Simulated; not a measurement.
## Bilayer T-PtS2: surface electronic structure

How far below the vacuum do the levels of bilayer T-PtS2 lie, and where along the normal do they sit? Spin–orbit coupling is left out of the bands unless a step names it.

Program: an electronic-structure code. Level of theory: DFT, PBE, plane-wave PAW, default files, scalar-relativistic. Results are calculated unless marked as measured.

## Step 1: Starting point

Symmetry: P-3m1, No. 164, trigonal system. Conventional cell: a = 3.543 Å, b = 3.543 Å, c = 5.039 Å, α = 90.00°, β = 90.00°, γ = 120.00°. Pt has 6 S at 2.34 Å nearest. Nearest to S lie 3 Pt at 2.34 Å. Farther neighbours and most contacts between anions are not listed.

## Step 2: The crystal that the slab is cut from

The crystal itself, as given and without relaxation, is the reference for what the surface changes.

Input file input.yaml:

```yaml
crystal:
  lattice:
    - [3.5432, 0.0, 0.0]
    - [-1.7716, 3.0685012107, 0.0]
    - [0.0, 0.0, 5.0388]
  atoms:
    - { symbol: Pt, position: [0.0, 0.0, 0.0] }
    - { symbol: S, position: [0.6666666667, 0.3333333333, 0.773] }
    - { symbol: S, position: [0.3333333333, 0.6666666667, 0.227] }
kpoints:
  mp_grid: { grid: [12, 12, 6] }
scf:
  occupations: { method: fermi_dirac, width: 0.02 }
  n_extra_bands: 12
hamiltonian:
  xc: pbe
  pseudopotentials: { kind: paw }
output:
  forces: true
  stress: true
  efg: { contact_densities: true }
  dos:
    projected: true
    de: 0.05
    e_range: [-30, 12]
    nscf_kmesh: { grid: [12, 12, 8] }
```

Started as:

```console
dft run input.yaml --threads 2 --pin off --max-ram 4096MiB --backend cpu --events-out ev --progress --plain --runs-dir out
```

Numbers of over 12 decimals in the logs are rounded to 6 here.

What it wrote:

```text
scf.n_extra_bands = 12 over 15 filled bands (N_el = 30.0): the run solves 27 bands
Pt: output.efg is read without spin–orbit coupling, which moves field gradients at and beside such atoms by some per cent and up to a factor of two; PAW files take it under magnetization.noncollinear and magnetization.spin_orbit
Engine: dft, x86_64-unknown-linux-gnu
Pseudopotentials: kind: paw
Pseudopotential: Pt, paw, valence charge 18, recommended cutoff 420 eV (normal), Pt.paw
Pseudopotential: S, paw, valence charge 6, recommended cutoff 420 eV (normal), S.paw
Functional definition: PBE
  parameter kappa = 0.804
  parameter beta = 0.066725
  exchange = pbe_x(kappa = kappa, mu = beta*pi^2/3)
  correlation = pbe_c(beta = beta)
Crystal: 3 atoms, lattice volume = 54.783 Å³
Basis set: ecut = 420 eV, 1043 PW (Γ), exchange–correlation on 48×48×72 points (8 copies of the dense FFT grid, shifted against one another)
Bands: 27, of which v1, the nominal top of the filled ones, is band 15 counted from 1 (14 counted from 0)
Symmetry: 12 space group operations
Space group: P-3m1 (ITA 164), of the structure as read, at distance tolerance 3.8e-5 Å
k-points: 100 of 864
Non-local potential: Pt, projectors of the file, l = 0: 3, l = 1: 2, l = 2: 2, l = 3: 1
Non-local potential: S, projectors of the file, l = 0: 2, l = 1: 2, l = 2: 2
PAW form: soft (Blöchl's): semilocal exchange-correlation on the pseudo side does not see the compensation charge
PAW one-centre angular grid: Pt, 590 points (default); XC on 64 Gauss nodes
PAW one-centre angular grid: S, 110 points (default); XC on 64 Gauss nodes
Initial density: superposition of atomic densities (neutral atoms: chi_scale 0, normalization atom), corrected by the library's trained network
Initial wavefunctions: pseudopotential atomic-orbital guess
Functional: x = pbe(κ = 0.804, μ = 0.219515), c = pbe(β = 0.066725)
SCF iter   1: F=—  HF=-14328.057935 eV  |F-HF|=—  |Δ(HF+E_count)|=         —  Δρ=3.36e-3  dr2=5.94e-3  ethr=1.77e-3  ⟨swp⟩=6.2  Hψ=13831  notcnv=0  defer=124
preconditioner: auto → Resta (q_TF=auto, 2.468 Å⁻¹)  ε∞=3.5  [insulator: Δε(μ)=0.858 eV  Ē_g=14.801 eV  σ=0.020 eV  W_gap=1.00  n_scr=20 (ndim 8)  ℏωp=23.5 eV  f_vac=0.021  D(μ)=0.00/eV (n_scr^D=0)  ε∞_Penn≈3.5]
SCF iter   2: F=—  HF=-14328.057464 eV  |F-HF|=—  |Δ(HF+E_count)|=   4.71e-4  Δρ=1.67e-3  dr2=1.68e-3  ethr=1.98e-5  ⟨swp⟩=2.1  Hψ=5175  notcnv=0  defer=549
SCF iter   3: F=—  HF=-14328.057605 eV  |F-HF|=—  |Δ(HF+E_count)|=   1.41e-4  Δρ=3.98e-4  dr2=9.67e-5  ethr=5.61e-6  ⟨swp⟩=2.0  Hψ=3732  notcnv=0  defer=549
SCF iter   4: F=—  HF=-14328.057609 eV  |F-HF|=—  |Δ(HF+E_count)|=   4.44e-6  Δρ=1.51e-4  dr2=1.21e-5  ethr=3.22e-7  ⟨swp⟩=2.2  Hψ=2851  notcnv=0  defer=549
SCF iter   5: F=—  HF=-14328.057615 eV  |F-HF|=—  |Δ(HF+E_count)|=   6.33e-6  Δρ=1.17e-4  dr2=1.00e-5  ethr=4.04e-8  ⟨swp⟩=2.4  Hψ=3283  notcnv=0  defer=549
SCF iter   6: F=—  HF=-14328.057614 eV  |F-HF|=—  |Δ(HF+E_count)|=   1.16e-6  Δρ=1.93e-5  dr2=1.99e-7  ethr=3.33e-8  ⟨swp⟩=2.6  Hψ=3193  notcnv=0  defer=549
SCF iter   7: F=-14328.057615 eV  HF=-14328.057615 eV  |F-HF|=8.03e-9  |Δ(HF+E_count)|=   2.70e-7  Δρ=2.68e-6  dr2=2.67e-9  ethr=3.33e-10  ⟨swp⟩=9.4  Hψ=12867  notcnv=0
SCF 1 converged in 7 iterations: F = -14328.057615 eV  dr2 = 2.67e-9
  greatest PAW one-centre occupation: 1.000 electrons in one spin orbital (limit 2), on the Pt atom at site 0 (counted from 0), in its partial waves of l = 0
NSCF: frozen V_eff on 131 k-points
SCF converged after 7 iterations
Free energy (F): -14328.057615 eV
Harris-Foulkes:  -14328.057615 eV  (|F-HF|=8.03e-9)
Internal energy: -14328.057615 eV  (E = F + TS)
E sigma→0 (E₀):  -14328.057615 eV
Fermi energy:    11.437103 eV
--- Per-component energies (eV) ---
  E_band       = -320.279541
  E_kinetic    = 855.116220
  E_local      = -3139.943848  (includes V_loc(G=0)·N_el)
  E_nonlocal   = 255.086776
  E_hartree    = 1243.845269
  E_xc         = -457.839917
  E_vxc        = -480.233255  (∫ρ·V_xc dr)
  E_paw        = -10654.117929  (= ΣΔE_a)
  E_vpaw       = -297.994805  (= ΣTr[D̂ρ^β])
  E_aug_tail   = 0.000189  (compensation charges beyond the density's cutoff)
  E_ewald      = -2430.204375
  E_smearing   = -0.000000  (= −TS)
  E_closure    = 0.000000  (closes the sum)
  Σ components = -14328.057615   (vs F -14328.057615, Δ=0.00e0)
--- Forces (eV/Å), atoms counted from 1 ---
  atom   1  Pt    -0.00000000     0.00000000     0.00000000
  atom   2  S      0.00000000    -0.00000000    -1.25718128
  atom   3  S     -0.00000000     0.00000000     1.25718128
  max |Σ_I F_I| component: 9.25e-18 eV/Å
--- Stress (GPa, compression-positive) ---
       12.182403       0.000000       0.000000
        0.000000      12.182403       0.000000
       -0.000000       0.000000      10.421289
  P = ⅓ Tr σ = 11.5954 GPa (115.954 kbar)
--- PAW observables at the nuclei: V_zz in 10²¹ V/m², potentials from the cell's mean, atoms counted from 1 ---
  atom   1  Pt V_zz =    +9.423722   η = 0.0000   by run symmetry: allowed
            electrostatic potential = -16112.503698 V   contact ρ = 12084602.664259 e/Å³
  atom   2  S  V_zz =    -7.166915   η = 0.0000   by run symmetry: allowed
            electrostatic potential = -1637.320497 V   contact ρ = 19771.482463 e/Å³
  atom   3  S  V_zz =    -7.166915   η = 0.0000   by run symmetry: allowed
            electrostatic potential = -1637.320497 V   contact ρ = 19771.482463 e/Å³
--- Band table (eV; the first three rows and the last of 100) ---
  k-point 0: bands = [... 11 lower, 9.1794, 9.8213, 9.8213, 10.8437, 13.4286, 13.4286, 15.7402, 16.7294, ... 8 higher]
  k-point 1: bands = [... 11 lower, 9.0833, 9.7728, 9.7728, 10.5938, 13.5421, 13.5421, 15.8136, 17.1783, ... 8 higher]
  k-point 2: bands = [... 11 lower, 8.7508, 9.6799, 9.6799, 10.2016, 13.7784, 13.7784, 16.1516, 17.9512, ... 8 higher]
  k-point 99: bands = [... 11 lower, 7.3996, 7.4161, 9.0895, 9.0895, 13.1946, 13.1946, 18.1961, 18.8821, ... 8 higher]
```

Run time: 6.5 s. Hardware: 2 threads of Intel Xeon Platinum 8488C (Sapphire Rapids), shared host; peak memory 0.52 GiB; 11 s of CPU time.

Reading the cycles: dr2 is the Hartree energy of the density residual (eV), the measure of convergence; HF is the Harris–Foulkes estimate of the energy, which meets the free energy F at convergence.

This step gave:

```
free energy                                    : -14328.0576 eV
Fermi energy                                   : 11.44 eV
symmetry operations                            : 12
pressure                                       : 11.60 GPa
gap on the k-mesh                              : 0.8405 eV
zero of energy                                 : valence-band maximum
share of occupied states in no projected shell : 0.0109 of the occupied states in the window
```

The spectra weight each projected shell by its atomic cross section (Dirac–Hartree–Slater) and angular factor, for linear light with the analyser at 10° from the polarisation. Broadening, on top of any smearing of the DOS itself: a Gaussian of 0.3 eV and a Lorentzian of 0.2 eV plus 0.08 times the binding energy (full widths), Fermi edge at 300 K. Curves are cut 10 eV under the photon energy, above any shell that the free atom's threshold puts out of reach, or at the lower edge of the window: 17.1 eV at 40.8 eV, 17.1 eV at 1486.7 eV, 17.1 eV at 2984.3 eV and 17.1 eV at 9251.7 eV. Dipole terms alone, which is rough above 3 keV; no background, satellites or final-state effects.

Share of each shell in the spectrum's area (%), by photon energy:

| shell | 40.8 eV | 1486.7 eV | 2984.3 eV | 9251.7 eV |
| --- | --- | --- | --- | --- |
| Pt 6s | 0.0 | 1.0 | 1.4 | 4.3 |
| Pt 5d | 92.2 | 73.4 | 79.2 | 74.4 |
| S 3s | 4.9 | 17.7 | 16.0 | 19.9 |
| S 3p | 2.8 | 7.8 | 3.2 | 1.1 |

Cross sections used, in Mb an electron:

| shell | 40.8 eV | 1486.7 eV | 2984.3 eV | 9251.7 eV |
| --- | --- | --- | --- | --- |
| Pt 6s | 0.012 | 2.6e-4 | 8.4e-5 | 1.1e-5 |
| Pt 5d | 3.1 | 0.0022 | 5.1e-4 | 2.2e-5 |
| S 3s | 0.21 | 9.8e-4 | 2.0e-4 | 1.0e-5 |
| S 3p | 0.14 | 2.5e-4 | 2.7e-5 | 5.0e-7 |

## Step 3: Relaxing the atoms

System of this step: PtS2. The cell holds 6 atoms: 4 S and 2 Pt. Its edges and angles: a = 3.543 Å, b = 3.543 Å, c = 22.326 Å, α = 90.0°, β = 90.0°, γ = 120.0°. It derives from PtS2. How the cell was made: sheets cut from a layered crystal; 2 sheets. Regions: L1, 1 atom (1 S); L2, 1 atom (1 Pt); L3, 1 atom (1 S); mid, 1 atom (1 S); rest, 2 atoms (1 Pt and 1 S). Vacuum lies along c.

Levels and vacuum steps follow bond lengths, so the atoms are relaxed first. A dispersion term is on, which sets the spacing of the sheets.

Input file input.yaml:

```yaml
crystal:
  lattice:
    - [3.5432, 0.0, 0.0]
    - [-1.7716, 3.068501211, 0.0]
    - [0.0, 0.0, 22.3264152]
  atoms:
    - { symbol: S, position: [0.333333333, 0.666666667, 0.664075046] }
    - { symbol: Pt, position: [0.0, 0.0, 0.612843911] }
    - { symbol: S, position: [0.666666667, 0.333333333, 0.561612775] }
    - { symbol: S, position: [0.333333333, 0.666666667, 0.438387225] }
    - { symbol: Pt, position: [0.0, 0.0, 0.387156089] }
    - { symbol: S, position: [0.666666667, 0.333333333, 0.335924954] }
kpoints:
  mp_grid: { grid: [6, 6, 1] }
scf:
  occupations: { method: fermi_dirac, width: 0.02 }
  n_extra_bands: 8
hamiltonian:
  xc: pbe
  pseudopotentials: { kind: paw }
  dispersion: d3bj
output:
  forces: true
  write_potential: true
  volumetric_format: []
relax:
  f_tol: 0.03
  max_steps: 45
  cell: { fix: [c, alpha, beta] }
```

What it wrote:

```text
[...]
Crystal: 6 atoms, lattice volume = 242.740 Å³
Basis set: ecut = 420 eV, 4689 PW (Γ), exchange–correlation on 48×48×300 points (8 copies of the dense FFT grid, shifted against one another)
Bands: 38, of which v1, the nominal top of the filled ones, is band 30 counted from 1 (29 counted from 0)
Symmetry: 12 space group operations
[...]
k-points: 7 of 36
[...]
SCF iter   1: F=—  HF=-28658.255971 eV  |F-HF|=—  |Δ(HF+E_count)|=         —  Δρ=2.24e-3  dr2=1.55e-2  ethr=1.77e-3  ⟨swp⟩=10.4  Hψ=1431  notcnv=0
[...]
SCF iter   8: F=-28658.253637 eV  HF=-28658.253638 eV  |F-HF|=2.51e-8  |Δ(HF+E_count)|=   2.54e-7  Δρ=3.34e-6  dr2=4.31e-8  ethr=1.67e-10  ⟨swp⟩=11.0  Hψ=2057  notcnv=0
SCF 1 converged in 8 iterations: F = -28658.253637 eV  dr2 = 4.31e-8
[...]
relax step   1: F+E_penalty+E_count = -28658.25363749 eV  Δ(F+E_penalty+E_count) = +0.000e0 eV  max|allowed force component| = 1.361e0 eV/Å  Δτ_max = 0.0000 Å  P = +3.687 GPa  Ω = 242.740 Å³  fix = [c, alpha, beta]  reactions: c +3.531 GPa  (8 SCF iters, dr2 threshold 1.00e-7 eV, accepted)
Crystal: 6 atoms, lattice volume = 241.611 Å³
Basis set: ecut = 420 eV, 4677 PW (Γ), exchange–correlation on 48×48×300 points (8 copies of the dense FFT grid, shifted against one another)
[...]
iter 1 solved again at ethr=3.09e-4 eV; its pass at ethr=3.10e-3 eV (dr2=1.86e-1 eV) is discarded
[...]
SCF iter   7: F=-28658.500550 eV  HF=-28658.500550 eV  |F-HF|=7.66e-8  |Δ(HF+E_count)|=   5.61e-6  Δρ=1.20e-5  dr2=4.14e-7  ethr=1.00e-9  ⟨swp⟩=9.9  Hψ=2264  notcnv=0
SCF 2 converged in 7 iterations: F = -28658.500550 eV  dr2 = 4.14e-7
relax step   2: F+E_penalty+E_count = -28658.50055046 eV  Δ(F+E_penalty+E_count) = -2.469e-1 eV  max|allowed force component| = 2.877e-1 eV/Å  Δτ_max = 0.1924 Å  P = -0.238 GPa  Ω = 241.611 Å³  energy of the carried Pulay correction = +1.055e-4 eV  fix = [c, alpha, beta]  reactions: c -0.869 GPa  (7 SCF iters, dr2 threshold 6.00e-7 eV, accepted)
Crystal: 6 atoms, lattice volume = 245.142 Å³
Basis set: ecut = 420 eV, 4749 PW (Γ), exchange–correlation on 48×48×300 points (8 copies of the dense FFT grid, shifted against one another)
[...]
SCF iter   8: F=-28658.519682 eV  HF=-28658.519682 eV  |F-HF|=3.42e-9  |Δ(HF+E_count)|=   1.04e-7  Δρ=5.65e-6  dr2=1.13e-7  ethr=1.00e-9  ⟨swp⟩=11.0  Hψ=2143  notcnv=0
SCF 3 converged in 8 iterations: F = -28658.519682 eV  dr2 = 1.13e-7
relax step   3: F+E_penalty+E_count = -28658.51968223 eV  Δ(F+E_penalty+E_count) = -1.913e-2 eV  max|allowed force component| = 6.088e-2 eV/Å  Δτ_max = 0.0892 Å  P = -0.125 GPa  Ω = 245.142 Å³  energy of the carried Pulay correction = -2.228e-4 eV  fix = [c, alpha, beta]  reactions: c -0.154 GPa  (8 SCF iters, dr2 threshold 6.00e-7 eV, accepted)
[...]
relax step   4: F+E_penalty+E_count = -28658.52030278 eV  Δ(F+E_penalty+E_count) = -6.206e-4 eV  max|allowed force component| = 2.326e-2 eV/Å  Δτ_max = 0.0422 Å  P = +0.027 GPa  Ω = 245.188 Å³  energy of the carried Pulay correction = -2.270e-4 eV  fix = [c, alpha, beta]  reactions: c +0.038 GPa  (7 SCF iters, dr2 threshold 2.32e-7 eV, accepted)
[...]
SCF iter   1: F=—  HF=-28658.520330 eV  |F-HF|=—  |Δ(HF+E_count)|=         —  Δρ=2.61e-5  dr2=2.05e-7  ethr=1.14e-6  ⟨swp⟩=4.3  Hψ=2259  notcnv=0
eigensolver tolerance schedule: the retry pair's looser diagonalisation over-reported the residual by 3338.75 of it (diagonalisation noise at an unbounded share of the residual, at the tolerance the schedule requests for it); recorded, not acted on — ethr = c·dr2/N_el stays at c = 1.0e-1
[...]
SCF iter   2: F=—  HF=-28658.520475 eV  |F-HF|=—  |Δ(HF+E_count)|=   1.46e-4  Δρ=1.31e-5  dr2=4.43e-8  ethr=3.41e-10  ⟨swp⟩=3.6  Hψ=721  notcnv=0
[...]
SCF iter   7: F=-28658.520544 eV  HF=-28658.520544 eV  |F-HF|=3.47e-9  |Δ(HF+E_count)|=   1.04e-9  Δρ=6.74e-8  dr2=1.25e-11  ethr=1.00e-12  ⟨swp⟩=9.6  Hψ=1544  notcnv=0
SCF 5 converged in 7 iterations: F = -28658.520544 eV  dr2 = 1.25e-11
relax step   5: F+E_penalty+E_count = -28658.52054366 eV  Δ(F+E_penalty+E_count) = -2.409e-4 eV  max|allowed force component| = 2.332e-2 eV/Å  Δτ_max = 0.0000 Å  P = +0.025 GPa  Ω = 245.188 Å³  fix = [c, alpha, beta]  reactions: c +0.036 GPa  stress off target by 2.00e-2 GPa on what of the cell is left free  SCF on the basis re-selected at this cell (its energy is not comparable with the rows above)  (7 SCF iters)
basis re-selected at this cell: Δ(F+E_penalty+E_count) = -2.409e-4 eV, ΔP = -0.001 GPa vs the last step (what re-selecting the basis moved, of the pressure what is left beyond the Pulay correction that the steps carried, after the strain that the cell walked since its last selection, with what the two solves' SCF thresholds leave and, on support functions, any second-order correction that the steps lacked; it is no m [...]
WARN: The input density's exchange-correlation potential varies sharply where the density is thin. Do not read a vacuum level from v_tot or v_xc, or from such a field of the output density. On a cell that repeats whose density bears no net charge and no dipole along the vacuum's axis use v_es (v_loc + v_h of the components); under efield.dipole_correction with no amplitude use v_es + v_field, which holds any external [...]
SCF converged after 7 iterations
Free energy (F): -28658.520544 eV
[...]
Internal energy: -28658.520544 eV  (E = F + TS)
E sigma→0 (E₀):  -28658.520544 eV
Fermi energy:    2.248642 eV
[...]
--- Forces (eV/Å), atoms counted from 1 ---
  atom   1  S      0.00000000    -0.00000000     0.01432419
  atom   2  Pt     0.00000000     0.00000000    -0.01801836
  atom   3  S      0.00000000     0.00000000     0.02331833
  atom   4  S      0.00000000    -0.00000000    -0.02331833
  atom   5  Pt     0.00000000    -0.00000000     0.01801836
  atom   6  S     -0.00000000     0.00000000    -0.01432419
  max |Σ_I F_I| component: 4.63e-18 eV/Å
--- Stress (GPa, compression-positive) ---
        0.020030      -0.000000       0.000000
        0.000000       0.020030      -0.000000
       -0.000000      -0.000000       0.036151
  P = ⅓ Tr σ = 0.0254 GPa (0.254 kbar)
--- Band table (eV; the first three rows and the last of 7) ---
  k-point 0: bands = [... 26 lower, 0.4686, 0.7535, 0.7535, 1.6620, 3.8669, 3.8669, 4.4202, 4.4202, ... 4 higher]
  k-point 1: bands = [... 26 lower, 0.6683, 0.8341, 0.8985, 1.6883, 3.1733, 3.3314, 3.4942, 4.1485, ... 4 higher]
  k-point 2: bands = [... 26 lower, 0.0079, 0.2008, 0.2284, 1.0232, 2.8412, 3.4282, 3.7038, 4.1438, ... 4 higher]
  k-point 6: bands = [... 26 lower, 0.0014, 0.0014, 0.3974, 0.3974, 2.8080, 2.8080, 3.7998, 3.7998, ... 4 higher]
--- Relaxed structure (4 steps of the walk, 4 accepted, 1 SCFs on fresh bases) ---
  F+E_penalty+E_count = -28658.52054366 eV   max|allowed force component| = 2.332e-2 eV/Å   (the final SCF, on the basis selected at the relaxed cell)
  cell:  # Å, volume = 245.1882 Å³
    - [3.561024, 0, 0]
    - [-1.780512, 3.083938, 0]
    - [0, 0, 22.3264152]
  atoms:
    - { symbol: S, position: [0.333333, 0.666667, 0.659914] }
    - { symbol: Pt, position: [0, 0, 0.604291] }
    - { symbol: S, position: [0.666667, 0.333333, 0.550140] }
    - { symbol: S, position: [0.333333, 0.666667, 0.449860] }
    - { symbol: Pt, position: [0, 0, 0.395709] }
    - { symbol: S, position: [0.666667, 0.333333, 0.340086] }
```

Run time: 8.4 s. Hardware: 2 threads; peak memory 0.58 GiB.

The steps of the relaxation:

| step | energy less that of the first step (eV) | largest force component (eV/Å) | pressure (GPa) | volume (Å³) |
| --- | --- | --- | --- | --- |
| 1 | 0.0000 | 1.3611 | 3.69 | 242.74 |
| 2 | -0.2469 | 0.2877 | -0.24 | 241.61 |
| 3 | -0.2660 | 0.0609 | -0.13 | 245.14 |
| 4 | -0.2667 | 0.0233 | 0.03 | 245.19 |
| 5* | -0.2669 | 0.0233 | 0.03 | 245.19 |

Relaxation steps marked * repeat the geometry before them on a plane-wave basis chosen anew for their cell, so energy and pressure can jump there.

Forces are held to the 12 operations that the run works with; a distortion that breaks them can't arise in this run.

| cell as run | before | after | change |
| --- | --- | --- | --- |
| a (Å) | 3.543 | 3.561 | +0.5 % |
| b (Å) | 3.543 | 3.561 | +0.5 % |

The atoms that moved most (Å, along periodic axes as changes of fractional coordinates times the final cell, across vacuum about the mean position):

| atom | dx | dy | dz | length |
| --- | --- | --- | --- | --- |
| S3 | 0.000 | 0.000 | -0.256 | 0.256 |
| S4 | 0.000 | 0.000 | 0.256 | 0.256 |
| Pt2 | 0.000 | 0.000 | -0.191 | 0.191 |
| Pt5 | 0.000 | 0.000 | 0.191 | 0.191 |
| S6 | 0.000 | 0.000 | 0.093 | 0.093 |
| S1 | 0.000 | 0.000 | -0.093 | 0.093 |

Final coordinates:

```xyz
6
Lattice="3.5610 0.0000 0.0000 -1.7805 3.0839 0.0000 0.0000 0.0000 22.3264" Properties=species:S:1:pos:R:3
S     0.0000    2.0560   14.7335
Pt    0.0000    0.0000   13.4917
S     1.7805    1.0280   12.2827
S     0.0000    2.0560   10.0438
Pt    0.0000    0.0000    8.8348
S     1.7805    1.0280    7.5929
```

A gap read on the k-mesh alone can miss the band edges.

This step gave:

| Item | Value |
| --- | --- |
| free energy | -28658.5205 eV |
| Fermi energy | 2.249 eV |
| pressure | 0.02540 GPa |
| gap on the k-mesh | 1.120 eV |
| ionisation potential, upper face | 5.692 eV |
| upper vacuum level less the lowest empty level (Kohn–Sham affinity) | 4.572 eV |
| ionisation potential, lower face | 5.692 eV |

The relaxation ends with a largest force component of 0.023 eV/Å.

(Part 1 of 3 ends here.)

[Logs are printed without paths, hosts, clocks, repeated set-up lines and the standing remarks that a program may print on its own settings, such as how far it seeks lower states.]

[Hosts, paths, dates, database ids (printed as entryN), source tags and the programs' standing remarks are cut or masked in the printed files.]

[Maps of the electrostatic potential energy from the program leave out the sawtooth potential of an applied field or a dipole correction, so their vacuum need not be flat; work functions include it.]
